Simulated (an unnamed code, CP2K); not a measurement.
## CP2K runs on fluorite-type ScH2, an end member of the NbH2–ScH2 series (96 atoms)

How do the settings of CP2K change the result for fluorite-type ScH2, an end member of the NbH2–ScH2 series (96 atoms)? A plane-wave run serves as the yardstick.

Method: the method is named at each step, in CP2K 2026.2.

## Step 1: Starting point

The cell holds 96 atoms: 32 Sc and 64 H. Cell: a = 9.566 Å, b = 9.566 Å, c = 9.566 Å, α = 90.0°, β = 90.0°, γ = 90.0°. It derives from NbH2 (fluorite-type), repeated 2×2×2. Fluorite-type NbH2, 2 x 2 x 2 conventional cells, 32 of 32 Nb sites given to Sc at random (x = 1.000), lattice by Vegard's rule (a = 4.783 Å); every coordinate displaced by a Gaussian of 0.02 Å. Then every atom was moved at random, 0.03 Å r.m.s. a Cartesian component (hydrogen 0.6 of that).

The yardstick, on the same geometry:

* method: Kohn-Sham DFT, PBE, PAW, plane waves (unnamed code); cutoff 420 eV, Γ point, fermi-dirac smearing of 0.05 eV; PAW set soft_2
* r.m.s. force component: 0.1946 eV/Å
* longest force: 0.9932 eV/Å
* pressure: 0.9166 GPa
* SCF cycles: 7
* time: 6.8 s on 4 threads of Arm Neoverse V2, shared host
* CPU time: 25 s

## Step 2: PBE, DZVP-MOLOPT-SR, 800/50 Ry, diagonalisation

Method: Kohn-Sham DFT, PBE, GTH-PBE pseudopotentials, Gaussian and plane waves, DZVP-MOLOPT-SR-GTH, diagonalisation.

input.inp reads:

```
&GLOBAL
  PROJECT cell
  RUN_TYPE ENERGY_FORCE
  PRINT_LEVEL LOW
&END GLOBAL
&FORCE_EVAL
  METHOD QS
  STRESS_TENSOR ANALYTICAL
  &DFT
    BASIS_SET_FILE_NAME BASIS_MOLOPT
    POTENTIAL_FILE_NAME GTH_POTENTIALS
    &MGRID
      CUTOFF 800
      REL_CUTOFF 50
      NGRIDS 5
    &END MGRID
    &QS
      EPS_DEFAULT 1.0E-12
    &END QS
    &SCF
      SCF_GUESS ATOMIC
      EPS_SCF 1.0E-06
      MAX_SCF 200
      ADDED_MOS 44
      &DIAGONALIZATION
        ALGORITHM STANDARD
      &END DIAGONALIZATION
      &SMEAR ON
        METHOD FERMI_DIRAC
        ELECTRONIC_TEMPERATURE [K] 580
      &END SMEAR
      &MIXING
        METHOD BROYDEN_MIXING
        ALPHA 0.15
        NBROYDEN 8
      &END MIXING
      &PRINT
        &RESTART OFF
        &END RESTART
      &END PRINT
    &END SCF
    &XC
      &XC_FUNCTIONAL PBE
      &END XC_FUNCTIONAL
    &END XC
    &PRINT
      &MULLIKEN ON
      &END MULLIKEN
      &HIRSHFELD ON
        SHAPE_FUNCTION DENSITY
      &END HIRSHFELD
      &MO ON
        EIGENVALUES T
        OCCUPATION_NUMBERS T
        MO_INDEX_RANGE 197 220
        &EACH
          QS_SCF 0
        &END EACH
        ADD_LAST NUMERIC
      &END MO
    &END PRINT
  &END DFT
  &SUBSYS
    &CELL
      A 9.56640 0.00000 0.00000
      B 0.00000 9.56640 0.00000
      C 0.00000 0.00000 9.56640
    &END CELL
    &TOPOLOGY
      COORD_FILE_NAME structure.xyz
      COORD_FILE_FORMAT XYZ
    &END TOPOLOGY
    &KIND Sc
      BASIS_SET DZVP-MOLOPT-SR-GTH-q11
      POTENTIAL GTH-PBE-q11
    &END KIND
    &KIND H
      BASIS_SET DZVP-MOLOPT-SR-GTH-q1
      POTENTIAL GTH-PBE-q1
    &END KIND
  &END SUBSYS
  &PRINT
    &FORCES ON
    &END FORCES
    &STRESS_TENSOR ON
    &END STRESS_TENSOR
  &END PRINT
&END FORCE_EVAL
```

structure.xyz reads:

```xyz
96

Sc 0.01617 0.01990 9.49226
H 1.18049 1.18528 1.21589
H 3.57879 3.59630 3.64298
Sc 0.04831 2.37027 2.31067
H 1.19523 3.61964 3.56119
H 3.58740 1.21206 1.19790
Sc 2.33736 9.56152 2.37438
H 3.64308 1.17877 3.61103
H 1.18298 3.58970 1.18652
Sc 2.38519 2.36682 0.03836
H 3.58329 3.56702 1.17351
H 1.18853 1.20661 3.60022
Sc 9.52986 9.56439 4.77909
H 1.21723 1.17992 5.96178
H 3.63657 3.62815 8.34171
Sc 0.00957 2.41466 7.21527
H 1.20967 3.57889 8.32659
H 3.56138 1.22536 6.01746
Sc 2.36912 0.01167 7.16428
H 3.60759 1.20058 8.39136
H 1.22249 3.55133 5.94351
Sc 2.40442 2.38079 4.78913
H 3.57697 3.58443 5.96704
H 1.17351 1.21350 8.40820
Sc 9.51388 4.79487 0.04228
H 1.17035 5.94686 1.23053
H 3.57286 8.38476 3.63121
Sc 0.04448 7.09148 2.38643
H 1.20479 8.38189 3.55679
H 3.53278 6.03496 1.17963
Sc 2.37362 4.77507 2.38117
H 3.62165 5.96341 3.53440
H 1.20958 8.33587 1.21962
Sc 2.36634 7.25420 9.54784
H 3.60433 8.35424 1.23062
H 1.18432 5.98359 3.61964
Sc 9.51091 4.81553 4.73355
H 1.22479 5.97383 6.00674
H 3.56922 8.35816 8.36964
Sc 0.01177 7.20254 7.24033
H 1.15916 8.34171 8.35749
H 3.55459 6.00674 5.97508
Sc 2.36309 4.78645 7.15500
H 3.61294 6.01325 8.30105
H 1.15916 8.35443 6.00043
Sc 2.36845 7.14744 4.81314
H 3.62605 8.42274 5.96838
H 1.19944 5.97240 8.34247
Sc 4.85045 0.02286 9.54086
H 6.01688 1.21245 1.21627
H 8.38514 3.60940 3.60491
Sc 4.86461 2.35257 2.30435
H 5.97613 3.54942 3.56855
H 8.35128 1.22393 1.17361
Sc 7.11721 9.54124 2.37907
H 8.37806 1.20871 3.65293
[... 36 atom lines left out ...]
H 5.98005 8.34936 5.94963
Sc 7.21976 7.18484 4.85830
H 8.35931 8.40265 5.98063
H 5.98512 6.00091 8.32459
```

Command:

```bash
$ OMP_NUM_THREADS=1 mpirun -np 4 cp2k.psmp -i input.inp > output.txt
```

Numbers of over 12 decimals in the logs are rounded to 6 here.

What it wrote:

```text
CP2K| version string:                                       CP2K version 2026.2
 CP2K| Input file name                                                 input.inp
 GLOBAL| Basis set file name                                        BASIS_MOLOPT
 GLOBAL| Potential file name                                      GTH_POTENTIALS
 GLOBAL| Run type                                                   ENERGY_FORCE
 GLOBAL| Total number of message passing processes                             4
 GLOBAL| Number of threads for this process                                    1
 TOTAL NUMBERS AND MAXIMUM NUMBERS
  Total number of            - Atomic kinds:                                   2
                             - Atoms:                                         96
                             - Shell sets:                                    96
                             - Shells:                                       448
                             - Primitive Cartesian functions:                512
                             - Cartesian basis functions:                   1312
                             - Spherical basis functions:                   1152
  Maximum angular momentum of- Orbital basis functions:                        3
                             - Local part of the GTH pseudopotential:          2
                             - Non-local part of the GTH pseudopotential:      3
 SCF PARAMETERS         Density guess:                                    ATOMIC
                        max_scf:                                             200
                        eps_scf:                                        1.00E-06
                        added MOs                                        44    0
                        Mixing method:                            BROYDEN_MIXING
                                                charge density mixing in g-space
                        Smear method:                                FERMI_DIRAC
                        Electronic temperature [K]:                        580.0
                        Electronic temperature [a.u.]:                  1.84E-03
                        Accuracy threshold:                             1.00E-10
 Extrapolation method: initial_guess
 Number of electrons:                                                        416
 Number of occupied orbitals:                                                208
 Number of molecular orbitals:                                               252
 Number of orbital functions:                                               1152
 Number of independent orbital functions:                                   1152
 SCF WAVEFUNCTION OPTIMIZATION
  Step     Update method      Convergence         Total energy    Change
     1 NoMix/Diag. 0.15E+00     1.96308855     -1534.0757882896 -1.53E+03
     2 Broy./Diag. 0.15E+00     0.01042167     -1540.9638354050 -6.89E+00
     3 Broy./Diag. 0.15E+00     0.01867085     -1535.5349498147  5.43E+00
     4 Broy./Diag. 0.15E+00     0.01054766     -1531.7011825314  3.83E+00
[...]
15 Broy./Diag. 0.15E+00     0.00000327     -1532.9323903628  8.48E-05
    16 Broy./Diag. 0.15E+00     0.00000040     -1532.9324759479 -8.56E-05
  *** SCF run converged in    16 steps ***
  Electronic density on regular grids:       -416.0000000000        0.0000000000
  Core density on regular grids:              415.9999999998       -0.0000000002
  Total charge density on r-space grids:       -0.0000000002
  Total charge density g-space grids:          -0.0000000002
  Overlap energy of the core charge distribution:               0.000000
  Self energy of the core charge distribution:              -2927.337953
  Core Hamiltonian energy:                                    726.629470
  Hartree energy:                                             889.164833
  Exchange-correlation energy:                               -221.363045
  Electronic entropic energy:                                  -0.025780
  Fermi energy:                                                 0.290087
  Total energy:                                             -1532.932476
  Total energy (extrapolated to T->0):                      -1532.919586
 MO| EIGENVALUES AND OCCUPATION NUMBERS
 MO|
 MO|  Index      Eigenvalue [a.u.]        Eigenvalue [eV]             Occupation
 MO|    197               0.245990               6.693720               2.000000
 MO|    198               0.246486               6.707223               2.000000
 MO|    199               0.246531               6.708451               2.000000
[...]
MO|    219               0.316850               8.621920               0.000001
 MO|    220               0.317258               8.633040               0.000001
 MO| Sum:                                                             416.000000
 MO| E(Fermi):            0.290087 a.u.          7.893669 eV
 !-----------------------------------------------------------------------------!
                     Mulliken Population Analysis
 #  Atom  Element  Kind  Atomic population                           Net charge
       1     Sc       1         10.999878                              0.000122
       2     H        2          1.002917                             -0.002917
       3     H        2          0.989019                              0.010981
[...]
95     H        2          0.997777                              0.002223
      96     H        2          0.999095                              0.000905
 # Total charge                            416.000000                  0.000000
 !-----------------------------------------------------------------------------!
 !-----------------------------------------------------------------------------!
                           Hirshfeld Charges
  #Atom  Element  Kind  Ref Charge     Population                    Net charge
      1       Sc     1      11.000         10.736                         0.264
      2       H      2       1.000          1.141                        -0.141
      3       H      2       1.000          1.128                        -0.128
[...]
95       H      2       1.000          1.136                        -0.136
     96       H      2       1.000          1.138                        -0.138
  Total Charge                                                           -0.000
 !-----------------------------------------------------------------------------!
 ENERGY| Total FORCE_EVAL ( QS ) energy [hartree]          -1532.932436
 FORCES| Atomic forces [hartree/bohr]
 FORCES|   Atom     x               y               z               |f|
 FORCES|      1 -7.03632488E-03 -4.69734131E-03  1.07519377E-02   1.36813394E-02
 FORCES|      2  1.77143237E-03 -2.07310198E-03 -4.45078015E-03   5.21969045E-03
 FORCES|      3 -3.10291500E-04 -5.85139401E-04 -5.49093232E-03   5.53073292E-03
[...]
FORCES|     95  7.28446224E-04 -2.61950244E-03  2.07056962E-03   3.41755548E-03
 FORCES|     96 -7.49959900E-04 -1.57707113E-04  1.62204960E-03   1.79397778E-03
 FORCES| Sum    -5.86616530E-06  1.81367667E-05 -5.35946352E-06
 FORCES| Total atomic force                                       1.98009608E-05
 STRESS| Analytical stress tensor [bar]
 STRESS|                        x                   y                   z
 STRESS|      x       -1.61873951408E+03   5.64241312927E+00  -6.65991201369E+01
 STRESS|      y        5.64241312927E+00  -1.79029485092E+03  -1.60505468996E+03
 STRESS|      z       -6.65991201369E+01  -1.60505468996E+03  -1.89366040614E+03
 STRESS| 1/3 Trace                                            -1.76756492371E+03
```

Hardware: 4 MPI ranks of Arm Neoverse V2, shared host.

Banners, paths, timers and routine set-up lines are dropped from the logs unmarked, and long logs keep their key lines alone; longer cuts are marked.

Compared with the plane-wave run:

```
r.m.s. force component                  : 0.1981 eV/Å
r.m.s. difference of force components   : 30.09 meV/Å
longest difference of force vectors     : 93.22 meV/Å
force difference over r.m.s. force      : 15.47 %
slope of forces against the reference's : 1.007
correlation of force components         : 0.9884
pressure                                : -0.1768 GPa
pressure difference                     : -1.093 GPa
```

Length of the force difference by element (eV/Å):

```tsv
element	atoms	mean	most
H	64	0.045	0.076
Sc	32	0.058	0.093
```

The surroundings of Sc52, which bears the longest force, nearest first, numbered as they follow in the input and with coordinates relative to it.

```tsv
atom	x	y	z	distance (Å)	bonds	Hirshfeld charge (e)	Fx	Fy	Fz (eV/Å)
Sc52	0.00	0.00	0.00	0.00	8	0.27	-0.648	0.368	0.657
H50	1.15	-1.14	-1.09	1.95	4	-0.14	-0.026	-0.169	-0.245
H57	1.06	1.24	-1.14	2.00	4	-0.13	0.201	0.024	0.098
H6	-1.28	-1.14	-1.11	2.04	4	-0.13	0.030	-0.153	-0.052
H60	1.09	-1.15	1.32	2.06	4	-0.13	0.186	-0.009	-0.068
H53	1.11	1.20	1.26	2.07	4	-0.14	-0.018	0.153	0.041
H11	-1.28	1.21	-1.13	2.10	4	-0.13	0.016	0.106	0.080
H8	-1.22	-1.17	1.31	2.14	4	-0.13	-0.192	-0.031	-0.116
H3	-1.29	1.24	1.34	2.23	4	-0.13	-0.016	-0.030	-0.282
```

Forces lie 15 % from the reference's.

## Step 3: PBE, DZVP-MOLOPT-SR, 800/30 Ry, diagonalisation

Method: Kohn-Sham DFT, PBE, GTH-PBE pseudopotentials, Gaussian and plane waves, DZVP-MOLOPT-SR-GTH, diagonalisation.

Changes to input.inp since step 2:

```diff
@@ -13,3 +13,3 @@
       CUTOFF 800
-      REL_CUTOFF 50
+      REL_CUTOFF 30
       NGRIDS 5
```

structure.xyz is that of step 2.

What it wrote:

```text
CP2K| version string:                                       CP2K version 2026.2
 CP2K| Input file name                                                 input.inp
 GLOBAL| Basis set file name                                        BASIS_MOLOPT
 GLOBAL| Potential file name                                      GTH_POTENTIALS
[... lines left out ...]
 Number of electrons:                                                        416
[... lines left out ...]
  Step     Update method    Convergence         Total energy    Change
[... lines left out ...]
  *** SCF run converged in    16 steps ***
[... lines left out ...]
  Fermi energy:                                                 0.290087
  Total energy:                                             -1532.932633
  Total energy (extrapolated to T->0):                      -1532.919743
[... lines left out ...]
 MO| E(Fermi):            0.290087 a.u.          7.893656 eV
[... lines left out ...]
 ENERGY| Total FORCE_EVAL ( QS ) energy [hartree]          -1532.932592
[... lines left out ...]
 FORCES|      1 -7.03892913E-03 -4.69708426E-03  1.07574863E-02   1.36869512E-02
 FORCES|      2  1.77160983E-03 -2.07234148E-03 -4.45175590E-03   5.22028076E-03
 FORCES|      3 -3.10233803E-04 -5.85293345E-04 -5.49176694E-03   5.53157459E-03
[...]
FORCES|     95  7.28947533E-04 -2.61992547E-03  2.07112991E-03   3.41832607E-03
 FORCES|     96 -7.50122107E-04 -1.58211317E-04  1.62271388E-03   1.79469060E-03
 FORCES| Sum    -1.49828789E-05  2.81474361E-05 -2.91038418E-05
 FORCES| Total atomic force                                       4.31717317E-05
 STRESS| Analytical stress tensor [bar]
 STRESS|                        x                   y                   z
 STRESS|      x       -1.58350296253E+03   5.55757027275E+00  -6.64843528563E+01
 STRESS|      y        5.55757027275E+00  -1.74081110740E+03  -1.60504531155E+03
 STRESS|      z       -6.64843528563E+01  -1.60504531155E+03  -1.85127528941E+03
 STRESS| 1/3 Trace                                            -1.72519645312E+03
```

Hardware: 4 MPI ranks.

Numbers from this run, and their distance from the reference:

```yaml
r_m_s_force_component: 0.1982 eV/Å
r_m_s_difference_of_force_components: 30.08 meV/Å
longest_difference_of_force_vectors: 93.22 meV/Å
force_difference_over_r_m_s_force: 15.46 %
slope_of_forces_against_the_reference_s: 1.007
correlation_of_force_components: 0.9884
pressure: -0.1725 GPa
pressure_difference: -1.089 GPa
energy_less_the_same_level_run_s: -0.0444 meV/atom
r_m_s_force_difference_from_the_same_level_run: 0.124 meV/Å
```

This is a coarse setting, run to see what it loses.

Against the first run (15 %), the force difference from the reference is 15 %: the change moves forces by 0.12 meV/Å r.m.s., so most of the difference comes from elsewhere.

## Step 4: PBE, DZVP-MOLOPT-SR, 560/50 Ry, diagonalisation

Method: Kohn-Sham DFT, PBE, GTH-PBE pseudopotentials, Gaussian and plane waves, DZVP-MOLOPT-SR-GTH, diagonalisation.

Changes to input.inp since step 3:

```diff
@@ -12,5 +12,4 @@
     &MGRID
-      CUTOFF 800
-      REL_CUTOFF 30
-      NGRIDS 5
+      CUTOFF 560
+      REL_CUTOFF 50
     &END MGRID
```

structure.xyz is that of step 3.

What it wrote:

```text
CP2K| version string:                                       CP2K version 2026.2
 CP2K| Input file name                                                 input.inp
 GLOBAL| Basis set file name                                        BASIS_MOLOPT
 GLOBAL| Potential file name                                      GTH_POTENTIALS
[... lines left out ...]
 Number of electrons:                                                        416
[... lines left out ...]
  Step     Update method    Convergence         Total energy    Change
[... lines left out ...]
  *** SCF run converged in    16 steps ***
[... lines left out ...]
  Fermi energy:                                                 0.290087
  Total energy:                                             -1532.932475
  Total energy (extrapolated to T->0):                      -1532.919585
[... lines left out ...]
 MO| E(Fermi):            0.290087 a.u.          7.893679 eV
[... lines left out ...]
 ENERGY| Total FORCE_EVAL ( QS ) energy [hartree]          -1532.932435
[... lines left out ...]
 FORCES|      1 -7.05127392E-03 -4.70836204E-03  1.07628068E-02   1.37013556E-02
 FORCES|      2  1.77170034E-03 -2.07310591E-03 -4.45084416E-03   5.21983754E-03
 FORCES|      3 -3.10251890E-04 -5.85316591E-04 -5.49070449E-03   5.53052326E-03
[...]
FORCES|     95  7.28678913E-04 -2.61939549E-03  2.07037558E-03   3.41740556E-03
 FORCES|     96 -7.50114543E-04 -1.57800575E-04  1.62172773E-03   1.79375965E-03
 FORCES| Sum    -1.13473844E-05 -3.37270760E-05  2.73219327E-05
 FORCES| Total atomic force                                       4.48638696E-05
 STRESS| Analytical stress tensor [bar]
 STRESS|                        x                   y                   z
 STRESS|      x       -1.62564603977E+03   5.63894626446E+00  -6.66292655033E+01
 STRESS|      y        5.63894626446E+00  -1.79226137906E+03  -1.60512410937E+03
 STRESS|      z       -6.66292655033E+01  -1.60512410937E+03  -1.89659757680E+03
 STRESS| 1/3 Trace                                            -1.77150166521E+03
```

Compared with the plane-wave run:

```yaml
r_m_s_force_component: 0.1982 eV/Å
r_m_s_difference_of_force_components: 30.09 meV/Å
longest_difference_of_force_vectors: 93.91 meV/Å
force_difference_over_r_m_s_force: 15.46 %
slope_of_forces_against_the_reference_s: 1.007
correlation_of_force_components: 0.9884
pressure: -0.1772 GPa
pressure_difference: -1.094 GPa
energy_less_the_same_level_run_s: 0.0001 meV/atom
r_m_s_force_difference_from_the_same_level_run: 0.395 meV/Å
```

Against the first run (15 %), the force difference from the reference is 15 %: the change moves forces by 0.40 meV/Å r.m.s., so most of the difference comes from elsewhere.

[end of part 1 of 2]

[Also dropped from logs without a mark: logging warnings of Python, and SIESTA's first energy breakdown and zero terms.]

[Logs are printed without paths, hosts, clocks, repeated set-up lines and the standing remarks that a program may print on its own settings, such as how far it seeks lower states.]

[Hosts, paths, dates, database ids (printed as entryN), source tags and the programs' standing remarks are cut or masked in the printed files.]
